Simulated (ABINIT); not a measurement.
# Quasiparticle gap of SnS2 (Berndtite-2T) in ABINIT, part 2 of 3

Wanted: ground state, empty states, screening and self-energy for SnS2 (Berndtite-2T).

ABINIT 10.8.3; PBE and many-body steps on it, plane waves. Known limits of the many-body steps: not at the basis limit; no spin-orbit coupling; coarse k mesh.

So far. Step 2 (Ground state): The gap is indirect, with the least direct gap 0.49 eV higher.

The database entry behind the starting cell differs from later determinations by our own check (c about 0.5 % short), so it need not match the best structure at ambient conditions.

## Step 3: Bands along the symmetry lines

Level of this step: DFT, PBE, plane waves, norm-conserving pseudopotentials (ABINIT).

Levels along a band path, at the cheap level, show where the edges lie and whether the meshes to come will hold them.

Input file run.abi:

```
acell 3*1.0 Angstrom
rprim 
  3.639000000016 -0.000000000004 0.000000000000
  -1.819500000005 3.151466444388 0.000000000000
  0.000000000000 0.000000000000 5.868000000000
ntypat 2
znucl 50 16
natom 3
typat 1 2 2
xred 
  0.000000000000 0.000000000000 0.000000000000
  0.333333333333 0.666666666667 0.250000000000
  0.666666666667 0.333333333333 0.750000000000
pp_dirpath "pseudos"
pseudos "Sn.upf, S.upf"
ecut 38
iscf -2
irdden 1
kptopt 0
nkpt 75
kpt 
  0.00000000 0.00000000 0.00000000
  0.06250000 0.00000000 0.00000000
  0.12500000 0.00000000 0.00000000
  0.18750000 0.00000000 0.00000000
  0.25000000 0.00000000 0.00000000
  0.31250000 0.00000000 0.00000000
  0.37500000 0.00000000 0.00000000
  0.43750000 0.00000000 0.00000000
  0.50000000 0.00000000 0.00000000
  0.47916667 0.04166667 0.00000000
  0.45833333 0.08333333 0.00000000
  0.43750000 0.12500000 0.00000000
  0.41666666 0.16666666 0.00000000
  0.39583333 0.20833333 0.00000000
  0.37500000 0.25000000 0.00000000
  0.35416666 0.29166666 0.00000000
  0.33333333 0.33333333 0.00000000
  0.29166666 0.29166666 0.00000000
  0.25000000 0.25000000 0.00000000
  0.20833333 0.20833333 0.00000000
  0.16666666 0.16666666 0.00000000
  0.12500000 0.12500000 0.00000000
  0.08333333 0.08333333 0.00000000
  0.04166667 0.04166667 0.00000000
  0.00000000 0.00000000 0.00000000
  0.00000000 0.00000000 0.06250000
  0.00000000 0.00000000 0.12500000
  0.00000000 0.00000000 0.18750000
  0.00000000 0.00000000 0.25000000
  0.00000000 0.00000000 0.31250000
  0.00000000 0.00000000 0.37500000
  0.00000000 0.00000000 0.43750000
  0.00000000 0.00000000 0.50000000
  0.06250000 0.00000000 0.50000000
  0.12500000 0.00000000 0.50000000
  0.18750000 0.00000000 0.50000000
  0.25000000 0.00000000 0.50000000
  0.31250000 0.00000000 0.50000000
  0.37500000 0.00000000 0.50000000
  0.43750000 0.00000000 0.50000000
  0.50000000 0.00000000 0.50000000
  0.47916667 0.04166667 0.50000000
  0.45833333 0.08333333 0.50000000
  0.43750000 0.12500000 0.50000000
  0.41666666 0.16666666 0.50000000
  0.39583333 0.20833333 0.50000000
  0.37500000 0.25000000 0.50000000
  0.35416666 0.29166666 0.50000000
  0.33333333 0.33333333 0.50000000
  0.29166666 0.29166666 0.50000000
  0.25000000 0.25000000 0.50000000
  0.20833333 0.20833333 0.50000000
  0.16666666 0.16666666 0.50000000
  0.12500000 0.12500000 0.50000000
  0.08333333 0.08333333 0.50000000
  0.04166667 0.04166667 0.50000000
  0.00000000 0.00000000 0.50000000
  0.50000000 0.00000000 0.50000000
  0.50000000 0.00000000 0.43750000
  0.50000000 0.00000000 0.37500000
  0.50000000 0.00000000 0.31250000
  0.50000000 0.00000000 0.25000000
  0.50000000 0.00000000 0.18750000
  0.50000000 0.00000000 0.12500000
  0.50000000 0.00000000 0.06250000
  0.50000000 0.00000000 0.00000000
  0.33333333 0.33333333 0.50000000
  0.33333333 0.33333333 0.43750000
  0.33333333 0.33333333 0.37500000
  0.33333333 0.33333333 0.31250000
  0.33333333 0.33333333 0.25000000
  0.33333333 0.33333333 0.18750000
  0.33333333 0.33333333 0.12500000
  0.33333333 0.33333333 0.06250000
  0.33333333 0.33333333 0.00000000
istwfk *1
nband 24
nbdbuf 2
tolwfr 1e-08
nstep 40
prtwf 0
prtvol 0
indata_prefix "in"
outdata_prefix "out"
tmpdata_prefix "tmp"
```

Command:

```
$ OMP_NUM_THREADS=1 mpirun -n 8 abinit run.abi > log
```

Numbers of over 12 decimals in the logs are rounded to 6 here.

What it wrote:

```text
.Version 10.8.3 of ABINIT. v10.8.2 released Aug 2026.

 Symmetries : space group P-3 m 1 (#164); Bravais hP (primitive hexag.)
[... echo of the input left out ...]
== DATASET  1 ==================================================================
-   mpi_nproc: 8, omp_nthreads: 1 (-1 if OMP is not activated)

--- !DatasetInfo
iteration_state: {dtset: 1, }
dimensions: {natom: 3, nkpt: 75, mband: 24, nsppol: 1, nspinor: 1, nspden: 1, mpw: 5155, }
cutoff_energies: {ecut:  38.0, pawecutdg:  -1.0, }
electrons: {nelect:   3.40000000E+01, charge:   0.00000000E+00, occopt:   1.00000000E+00, tsmear:   1.00000000E-02, }

 Real(R)+Recip(G) space primitive vectors, cartesian coordinates (Bohr,Bohr^-1):
 R(1)=  6.8767134  0.0000000  0.0000000  G(1)=  0.1454183  0.0839573  0.0000000
 R(2)= -3.4383567  5.9554085  0.0000000  G(2)=  0.0000000  0.1679146  0.0000000
 R(3)=  0.0000000  0.0000000 11.0889129  G(3)=  0.0000000  0.0000000  0.0901802
 Unit cell volume ucvol=  4.5413131E+02 bohr^3
 Angles (23,13,12)=  9.00000000E+01  9.00000000E+01  1.20000000E+02 degrees

 getcut: wavevector=  0.0000  0.0000  0.0000  ngfft=  40  40  64
         ecut(hartree)=     38.000   => boxcut(ratio)=   2.07986

--- Pseudopotential description ------------------------------------------------
- Sn Generated using ONCVPSP code by D. R. Hamann
- 50.00000  22.00000  171031                  znucl, zion, pspdat
12 -101130 2 -1 1628                          pspcod,pspxc,lmax,lloc,mmax
     nproj     2     2     2
  pspatm : epsatm=   27.31087254
         --- l  ekb(1:nproj) -->
             0    9.701792   -0.671203
             1    4.046855   -0.266328
             2   -2.346641   -0.600143
 pspatm: atomic psp has been read  and splines computed

- S Generated using ONCVPSP code by D. R. Hamann
- 16.00000   6.00000  220131                  znucl, zion, pspdat
12 -101130 2 -1 1148                          pspcod,pspxc,lmax,lloc,mmax
     nproj     2     2     2
  pspatm : epsatm=    9.04179067
         --- l  ekb(1:nproj) -->
[...]
pspatm: atomic psp has been read  and splines computed

--------------------------------------------------------------------------------

================================================================================
 prteigrs : about to open file out_EIG
 Non-SCF case, kpt    1 (  0.00000  0.00000  0.00000), residuals and eigenvalues=
  6.69E-09  4.34E-09  8.19E-09  3.37E-09  2.78E-09  8.94E-09  5.47E-09  2.42E-09
  4.99E-09  5.17E-09  3.42E-09  2.27E-09  3.75E-09  6.78E-09  6.24E-09  9.98E-09
  5.60E-09  6.39E-09  3.65E-09  4.43E-09  8.54E-09  8.94E-09  4.13E-08  1.04E-06
 -4.5623E+00 -2.9370E+00 -2.9370E+00 -2.9367E+00 -5.9303E-01 -5.9303E-01
 -5.9136E-01 -5.9033E-01 -5.9033E-01 -3.3160E-01 -2.5474E-01 -2.9832E-02
  1.5448E-01  1.5448E-01  1.6447E-01  1.6447E-01  1.7866E-01  2.5094E-01
[...]
Non-SCF case, kpt    2 (  0.06250  0.00000  0.00000), residuals and eigenvalues=
[...]
Non-SCF case, kpt    3 (  0.12500  0.00000  0.00000), residuals and eigenvalues=
[...]
Non-SCF case, kpt   74 (  0.33333  0.33333  0.06250), residuals and eigenvalues=
[...]
Non-SCF case, kpt   75 (  0.33333  0.33333  0.00000), residuals and eigenvalues=
[...]
4.6459E-02  4.6459E-02  5.9217E-02  1.2602E-01  1.2602E-01  2.5344E-01
  4.3554E-01  4.3554E-01  4.6356E-01  4.6775E-01  5.0692E-01  5.0692E-01

--- !ResultsGS
iteration_state: {dtset: 1, }
comment   : Summary of ground state results
lattice_vectors:
- [  6.8767134,  -0.0000000,   0.0000000, ]
- [ -3.4383567,   5.9554085,   0.0000000, ]
- [  0.0000000,   0.0000000,  11.0889129, ]
lattice_lengths: [   6.87671,    6.87671,   11.08891, ]
lattice_angles: [ 90.000,  90.000, 120.000, ] # degrees, (23, 13, 12)
lattice_volume:   4.5413131E+02
convergence: {deltae:  0.000E+00, res2:  0.000E+00, residm:  9.980E-09, diffor:  0.000E+00, }
etotal    :  -2.43608558E+02
entropy   :   0.00000000E+00
fermie    :   1.78658555E-01
cartesian_stress_tensor: null
pressure_GPa: null
xred      :
- [  0.0000E+00,   0.0000E+00,   0.0000E+00, Sn]
- [  3.3333E-01,   6.6667E-01,   2.5000E-01,  S]
- [  6.6667E-01,   3.3333E-01,   7.5000E-01,  S]
cartesian_forces: null
force_length_stats: {min: null, max: null, mean: null, }

 Integrated electronic density in atomic spheres:
 ------------------------------------------------
 Atom  Sphere_radius  Integrated_density
[...]
================================================================================

 ----iterations are completed or convergence reached----

 Mean square residual over all n,k,spin=   51.351E-10; max=  99.800E-10
 reduced coordinates (array xred) for    3 atoms
[...]
0.333333333333      0.666666666667      0.250000000000
       0.666666666667      0.333333333333      0.750000000000

 cartesian coordinates (angstrom) at end:
    1      0.000000     0.000000     0.000000
    2      2e-12     2.100978     1.467000
    3      1.819500     1.050489     4.401000
 length scales=  1.889726125908  1.889726125908  1.889726125908 bohr
              =  1.000000000000  1.000000000000  1.000000000000 angstroms
 prteigrs : about to open file out_EIG
 Eigenvalues (hartree) for nkpt=  75  k points:
 kpt#   1, nband= 24, wtk=  1.00000, kpt=  0.0000  0.0000  0.0000 (reduced coord)
[...]
kpt#   2, nband= 24, wtk=  1.00000, kpt=  0.0625  0.0000  0.0000 (reduced coord)
[...]
kpt#   3, nband= 24, wtk=  1.00000, kpt=  0.1250  0.0000  0.0000 (reduced coord)
[...]
kpt#  74, nband= 24, wtk=  1.00000, kpt=  0.3333  0.3333  0.0625 (reduced coord)
[...]
kpt#  75, nband= 24, wtk=  1.00000, kpt=  0.3333  0.3333  0.0000 (reduced coord)
[...]
-0.58937   -0.23905   -0.23905   -0.08691    0.04646    0.04646    0.05922    0.12602
   0.12602    0.25344    0.43554    0.43554    0.46356    0.46775    0.50692    0.50692

== END DATASET(S) ==============================================================
================================================================================

 -outvars: echo values of variables after computation  --------
            nband          24
             nkpt          75
          spgroup         164
 [... the other variables as echoed above ...]

 Calculation completed.
```

Run time: 20 s. Hardware: 8 MPI ranks of AMD EPYC 7B13 (Zen 3), shared host; peak memory 0.71 GiB.

This step gave:

```
gap                        : 1.418 eV
k of the valence top       : 0.0417, 0.0417, 0
k of the conduction bottom : 0.5, 0, 0.3125
least direct gap           : 1.946 eV
```

The gap is 1.418 eV, −0.043 eV from the run before at this level.

The electronic bands at the labelled points (eV, zero at the top of the highest filled band):

```
    point  band 14  band 15  band 16  band 17  band 18  band 19  band 20  band 21
        Γ    -0.67    -0.39    -0.39    -0.01     1.96     3.65     5.43     5.43
  halfway    -2.21    -1.90    -0.20    -0.17     2.61     4.70     6.16     6.31
        M    -2.78    -2.59    -1.06    -0.32     1.71     4.47     5.91     6.11
  halfway    -3.22    -2.74    -1.21    -1.11     2.10     5.81     6.07     6.77
        K    -3.61    -3.26    -1.44    -1.44     2.03     6.98     6.98     7.74
  halfway    -3.33    -1.31    -1.19    -0.17     2.78     5.72     5.78     6.45
        Γ    -0.67    -0.39    -0.39    -0.01     1.96     3.65     5.43     5.43
  halfway    -0.72    -0.72    -0.32    -0.32     2.65     3.69     5.29     5.29
        A    -0.75    -0.75    -0.25    -0.25     3.12     3.73     5.16     5.16
  halfway    -1.75    -1.64    -1.34    -0.42     2.35     5.14     6.28     6.41
        L    -2.43    -1.84    -0.76    -0.67     1.49     4.69     5.53     6.35
  halfway    -3.48    -2.62    -0.59    -0.41     2.37     5.20     5.92     6.28
        H    -4.13    -3.64    -0.37    -0.37     3.07     5.36     5.36     7.09
  halfway    -2.65    -1.77    -0.88    -0.78     2.77     5.35     6.35     6.43
        A    -0.75    -0.75    -0.25    -0.25     3.12     3.73     5.16     5.16
jump to L    -2.43    -1.84    -0.76    -0.67     1.49     4.69     5.53     6.35
  halfway    -2.52    -2.39    -0.74    -0.49     1.45     4.56     6.23     6.50
        M    -2.78    -2.59    -1.06    -0.32     1.71     4.47     5.91     6.11
jump to H    -4.13    -3.64    -0.37    -0.37     3.07     5.36     5.36     7.09
  halfway    -3.90    -3.45    -0.89    -0.89     2.52     6.10     6.10     7.43
        K    -3.61    -3.26    -1.44    -1.44     2.03     6.98     6.98     7.74
```

## Step 4: Empty states on the mesh, 3×3×4 mesh, 155 bands

The sums over transitions need many empty states on a uniform mesh; this step solves for them.

Input file run.abi:

```
acell 3*1.0 Angstrom
rprim 
  3.639000000016 -0.000000000004 0.000000000000
  -1.819500000005 3.151466444388 0.000000000000
  0.000000000000 0.000000000000 5.868000000000
ntypat 2
znucl 50 16
natom 3
typat 1 2 2
xred 
  0.000000000000 0.000000000000 0.000000000000
  0.333333333333 0.666666666667 0.250000000000
  0.666666666667 0.333333333333 0.750000000000
pp_dirpath "pseudos"
pseudos "Sn.upf, S.upf"
ecut 38
ngkpt 3 3 4
nshiftk 1
shiftk 0 0 0
kptopt 1
chksymbreak 0
irdden 1
istwfk *1
nband 155
prtvol 0
optdriver 6
gwr_task "HDIAGO"
paral_kgb 0
occopt 1
indata_prefix "in"
outdata_prefix "out"
tmpdata_prefix "tmp"
```

What it wrote:

```text
[banner, memory and clock lines left out]
.Version 10.8.3 of ABINIT. v10.8.2 released Aug 2026.

 Symmetries : space group P-3 m 1 (#164); Bravais hP (primitive hexag.)
[... echo of the input left out ...]
== DATASET  1 ==================================================================
-   mpi_nproc: 8, omp_nthreads: 1 (-1 if OMP is not activated)

--- !DatasetInfo
iteration_state: {dtset: 1, }
dimensions: {natom: 3, nkpt: 10, mband: 155, nsppol: 1, nspinor: 1, nspden: 1, mpw: 5155, }
cutoff_energies: {ecut:  38.0, pawecutdg:  -1.0, }
electrons: {nelect:   3.40000000E+01, charge:   0.00000000E+00, occopt:   1.00000000E+00, tsmear:   1.00000000E-02, }

.Using double precision arithmetic; gwpc =  8

- Reading GS density from: in_DEN

--- Pseudopotential description ------------------------------------------------
- Sn Generated using ONCVPSP code by D. R. Hamann
- 50.00000  22.00000  171031                  znucl, zion, pspdat
12 -101130 2 -1 1628                          pspcod,pspxc,lmax,lloc,mmax
     nproj     2     2     2
  pspatm : epsatm=   27.31087254
         --- l  ekb(1:nproj) -->
             0    9.701792   -0.671203
             1    4.046855   -0.266328
             2   -2.346641   -0.600143
 pspatm: atomic psp has been read  and splines computed

- S Generated using ONCVPSP code by D. R. Hamann
- 16.00000   6.00000  220131                  znucl, zion, pspdat
12 -101130 2 -1 1148                          pspcod,pspxc,lmax,lloc,mmax
     nproj     2     2     2
  pspatm : epsatm=    9.04179067
         --- l  ekb(1:nproj) -->
             0    6.774234    0.542270
             1    3.022426    0.737017
             2   -5.033160   -1.531047
 pspatm: atomic psp has been read  and splines computed

   1.54341143E+03                                ecore*ucvol(ha*bohr**3)

 Total charge density [el/Bohr^3]
)     Maximum=    3.3225E+00  at reduced coord.    0.9500    0.9000    0.9844
)     Minimum=    1.3347E-03  at reduced coord.    0.0000    0.0000    0.5000
   Integrated=    3.4000E+01

 === KS gaps after direct diagonalization ===
 Indirect band gap semiconductor
 Fundamental gap:     1.733 (eV)
   VBM:     4.862 (eV) at k: [ 0.0000E+00,  0.0000E+00,  0.0000E+00]
   CBM:     6.594 (eV) at k: [-3.3333E-01,  0.0000E+00,  2.5000E-01]
 Direct gap:         1.967 (eV) at k: [ 0.0000E+00,  0.0000E+00,  0.0000E+00]

== END DATASET(S) ==============================================================

 -outvars: echo values of variables after computation  --------
           etotal      0.0000000000E+00
            nband         155
             nkpt          10
          spgroup         164
 [... the other variables as echoed above ...]

 Calculation completed.
```

It took 2 min on 8 MPI ranks; peak memory 12 GiB; 16 min of CPU time.

Numbers from this step:

```yaml
gap: 1.733 eV
k_of_the_valence_top: 0, 0, 0
k_of_the_conduction_bottom: -0.3333, 0, 0.25
least_direct_gap: 1.967 eV
k_points_computed: 10
lowest_point_of_the_top_converged_band_above_the_valence_top: 80.1113 eV
```

On this mesh the gap is 1.733 eV. The earlier step found 1.461 eV, so this mesh misses an edge.

## Step 5: Screening, 3×3×4 mesh, 147 bands, screening to 149.7 eV

The RPA dielectric matrix is built and inverted for each q.

This step: RPA screening on PBE, plane waves, norm-conserving pseudopotentials.

run.abi: that of step 4 with these lines changed.

```diff
@@ -21,10 +21,11 @@
 chksymbreak 0
-irdden 1
 istwfk *1
-nband 155
-prtvol 0
-optdriver 6
-gwr_task "HDIAGO"
-paral_kgb 0
 occopt 1
+irdwfk 1
+optdriver 3
+nband 147
+ecuteps 5.5
+inclvkb 2
+awtr 1
+symchi 1
 indata_prefix "in"
```

What it wrote:

```text
.Version 10.8.3 of ABINIT. v10.8.2 released Aug 2026.

 Symmetries : space group P-3 m 1 (#164); Bravais hP (primitive hexag.)
[... echo of the input left out ...]
== DATASET  1 ==================================================================
-   mpi_nproc: 8, omp_nthreads: 1 (-1 if OMP is not activated)

--- !DatasetInfo
iteration_state: {dtset: 1, }
dimensions: {natom: 3, nkpt: 10, mband: 147, nsppol: 1, nspinor: 1, nspden: 1, mpw: 5155, }
cutoff_energies: {ecut:  38.0, pawecutdg:  -1.0, }
electrons: {nelect:   3.40000000E+01, charge:   0.00000000E+00, occopt:   1.00000000E+00, tsmear:   1.00000000E-02, }

 SCREENING: Calculation of the susceptibility and dielectric matrices

 Based on a program developped by R.W. Godby, V. Olevano, G. Onida, and L. Reining.
 Incorporated in ABINIT by V. Olevano, G.-M. Rignanese, and M. Torrent.
.Using double precision arithmetic ; gwpc =  8

[... cell and pseudopotentials left out ...]
--------------------------------------------------------------------------------

 ==== K-mesh for the wavefunctions ====
 Number of points in the irreducible wedge :    10
[... list of points left out ...]
 Together with 12 symmetry operations and time-reversal symmetry
 yields    36 points in the full Brillouin Zone.

 ==== Q-mesh for the screening function ====
 Number of points in the irreducible wedge :    10
[... list of points left out ...]
 Together with 12 symmetry operations and time-reversal symmetry
 yields    36 points in the full Brillouin Zone.

 setmesh: FFT mesh size selected  =    24x   24x   45
          total number of points  =        25920

 vcoul_init : cutoff-mode = AUXILIARY_FUNCTION
 q-points for optical limit:   1
     1)      0.000010    0.000020    0.000030

- screening: taking advantage of time-reversal symmetry
- Maximum band index for partially occupied states nbvw = 17
- Remaining bands to be divided among processors   nbcw = 130
- Number of bands treated by each node ~16

 Number of electrons calculated from density =   34.0000; Expected =   34.0000
 average of density, n =  0.074868
 r_s =    1.4719
 omega_plasma =   26.3939 [eV]

 calculating chi0 at frequencies [eV] :
  1    0.000000E+00    0.000000E+00
  2    0.000000E+00    2.639395E+01

--------------------------------------------------------------------------------
  q-point number  1        q = ( 0.000000, 0.000000, 0.000000) [r.l.u.]
--------------------------------------------------------------------------------
[... chi0 elements left out ...]
 For q-point:  0.000010 0.000020 0.000030
  dielectric constant =  10.8472
  dielectric constant without local fields =  12.6249

  Average fulfillment of the sum rule on Im[epsilon] for q-point    1 :     68.51  [%]
[... wings left out ...]
  q-point number  2        q = ( 0.333333, 0.000000, 0.000000) [r.l.u.]
--------------------------------------------------------------------------------
[... chi0 elements left out ...]
  Average fulfillment of the sum rule on Im[epsilon] for q-point    2 :     72.88  [%]

 [... 8 further q-points ...]
```

Wall time 35 s (8 MPI ranks); peak memory 2 GiB; 4.6 min of CPU time.

Numbers from this step:

- ε∞ with local fields, on this mesh, along the program's q direction: 10.85
- the same without local fields: 12.62
- plasma frequency: 26.39 eV
- plane waves in the screening matrix: 287

Local fields lower ε∞ by 14 %. On a Γ-centred mesh this coarse the value itself is usually too large, while a short band sum pulls it down.

(Continued in part 3 of 3.)

[Paths, hosts, dates, memory and timing lines, banners, echoed tables and standing remarks are left out of the program output.]

[Logs are printed without paths, hosts, clocks, repeated set-up lines and the standing remarks that a program may print on its own settings, such as how far it seeks lower states.]

[Runs of the session that timed out or met a known fault of the program may be left out.]

[Hosts, paths, dates, database ids (printed as entryN), source tags and the programs' standing remarks are cut or masked in the printed files.]

[G0W0 gaps are taken among the corrected bands and points alone; a level outside them can change the order at an edge.]

[Where the unnamed code stands beside ABINIT at settings called matched, ABINIT's density can come from a denser mesh and the files from another edition; pairs whose starting gaps differed by over 0.03 eV were left out, so agreement reads better than it is.]
